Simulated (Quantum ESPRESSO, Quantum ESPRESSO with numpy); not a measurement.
## KI: electron mobility, acoustic against temperature, fitted and tested on a withheld row

System: KI, 1 K and 1 I in the cell, space group Pm-3m. Cell as run: a = 4.121, b = 4.121, c = 4.121 Å, angles 90.0, 90.0, 90.0°, 2 atoms. From the study “KI: polar coupling, polarons and model mobilities”.

Method: DFT LDA, scalar-relativistic, plane waves, PseudoDojo norm-conserving pseudopotentials (Quantum ESPRESSO 7.5). Settings shared by all rows: cutoff 72 Ry, fixed occupations. The relaxation-time mobilities include in-scattering, computed again from the inputs after a first pass without it. The continuum model cannot tell whether a carrier traps itself on a few atoms, as holes do in many halides and oxides. Two models stand side by side: the polaron model dresses the carrier and counts polar modes alone, while the relaxation-time model keeps the bare mass and adds acoustic and impurity scattering, so their mobilities need not agree. Hellwarth's formula also reads low where kT is well under the phonon energy, by about 3kT/2ħω. These are closed-form models on parabolic, isotropic bands, good for trends.

Models at n = N_ionised = 1e16 cm^-3; no intervalley or optical deformation scattering.

Results; the value marked ? is withheld:

```tsv
temperature (K)	electron mobility, acoustic (cm²/Vs)
100	37600
150	20500
200	13300
300	7260
400	4710
500	3370
700	?
```

Q: Fit the rows given and predict the electron mobility, acoustic at temperature = 700 K.

**Law.** Phonon-limited mobilities often follow a power of the temperature over a limited range, a straight line of ln μ against ln T. Only rows from 200 K up are used. In symbols, ln μ = c0 + c1 ln T, with electron mobility, acoustic in cm²/Vs.

**Fit.** Least squares on 4 rows: the means are 5.80205 for ln T and 8.74142 for ln μ; the sums about the means are Sxx = 0.469506 and Sxy = -0.703536. So c1 = Sxy/Sxx = -1.4985 and c0 = 8.74142 − c1 × 5.80205 = 17.436.

```tsv
temperature (K)	ln T	ln μ	computed	fit	computed − fit
200	5.2983	9.4955	13300	13313.0	-13.0
300	5.7038	8.8901	7260	7250.7	9.3
400	5.9915	8.4574	4710	4711.4	-1.4
500	6.2146	8.1227	3370	3372.5	-2.5
```

The exponent is c1 = -1.5, so μ goes as T^-1.5 over this range. This recovers the T^(−3/2) law that the deformation-potential formula has built in.

**Prediction.** At temperature = 700 K, ln T = 6.5511, the fit gives ln μ = 7.6192, so the law predicts 2036.9 cm²/Vs. The computed value is 2040 cm²/Vs, 3.1 above the prediction. The row lies beyond the fitted rows, so this is an extrapolation.

Measured cost of this study's runs, whether or not they are used above (LDA, KI, 2 atoms, cutoff 72 Ry), on shared hosts:

| program | run | k-mesh | dense mesh | hardware | runs | wall time |
| --- | --- | --- | --- | --- | --- | --- |
| Quantum ESPRESSO's pw.x | SCF | 4×4×4 | – | 4 MPI ranks of Arm Neoverse V1 | 7 | 3.2 to 4.9 s each |
| Quantum ESPRESSO's pw.x | cell relaxation | 6×6×6 | – | 4 MPI ranks of Arm Neoverse V1 | 1 | 37 s |
| Quantum ESPRESSO's pw.x | SCF | 6×6×6 | – | 4 MPI ranks of Arm Neoverse V1 | 1 | 5.9 s |
| Quantum ESPRESSO's pw.x | states at fixed density | 16×16×16 | 16×16×16 | 4 MPI ranks of Arm Neoverse V1 | 1 | 52 s |
| Quantum ESPRESSO's pw.x | bands at fixed density | – | – | 4 MPI ranks of Arm Neoverse V1 | 8 | 2.4 to 43 s each |
| Quantum ESPRESSO's ph.x | phonons by linear response | 6×6×6 | – | 4 MPI ranks of Arm Neoverse V1 | 1 | 87 s |
| Quantum ESPRESSO's dynmat.x | zone-centre modes, IR and Raman | 6×6×6 | – | 1 thread of Arm Neoverse V1 | 2 | 0.45 s each |

Each time is that of one step. Some steps read the files of earlier runs, which need not all be listed here.

[Launcher and loader lines and one remark on files are left out of these logs.]

[Logs are printed without paths, hosts, clocks, repeated set-up lines and the standing remarks that a program may print on its own settings, such as how far it seeks lower states.]

[Hosts, paths, dates, database ids (printed as entryN), source tags and the programs' standing remarks are cut or masked in the printed files.]
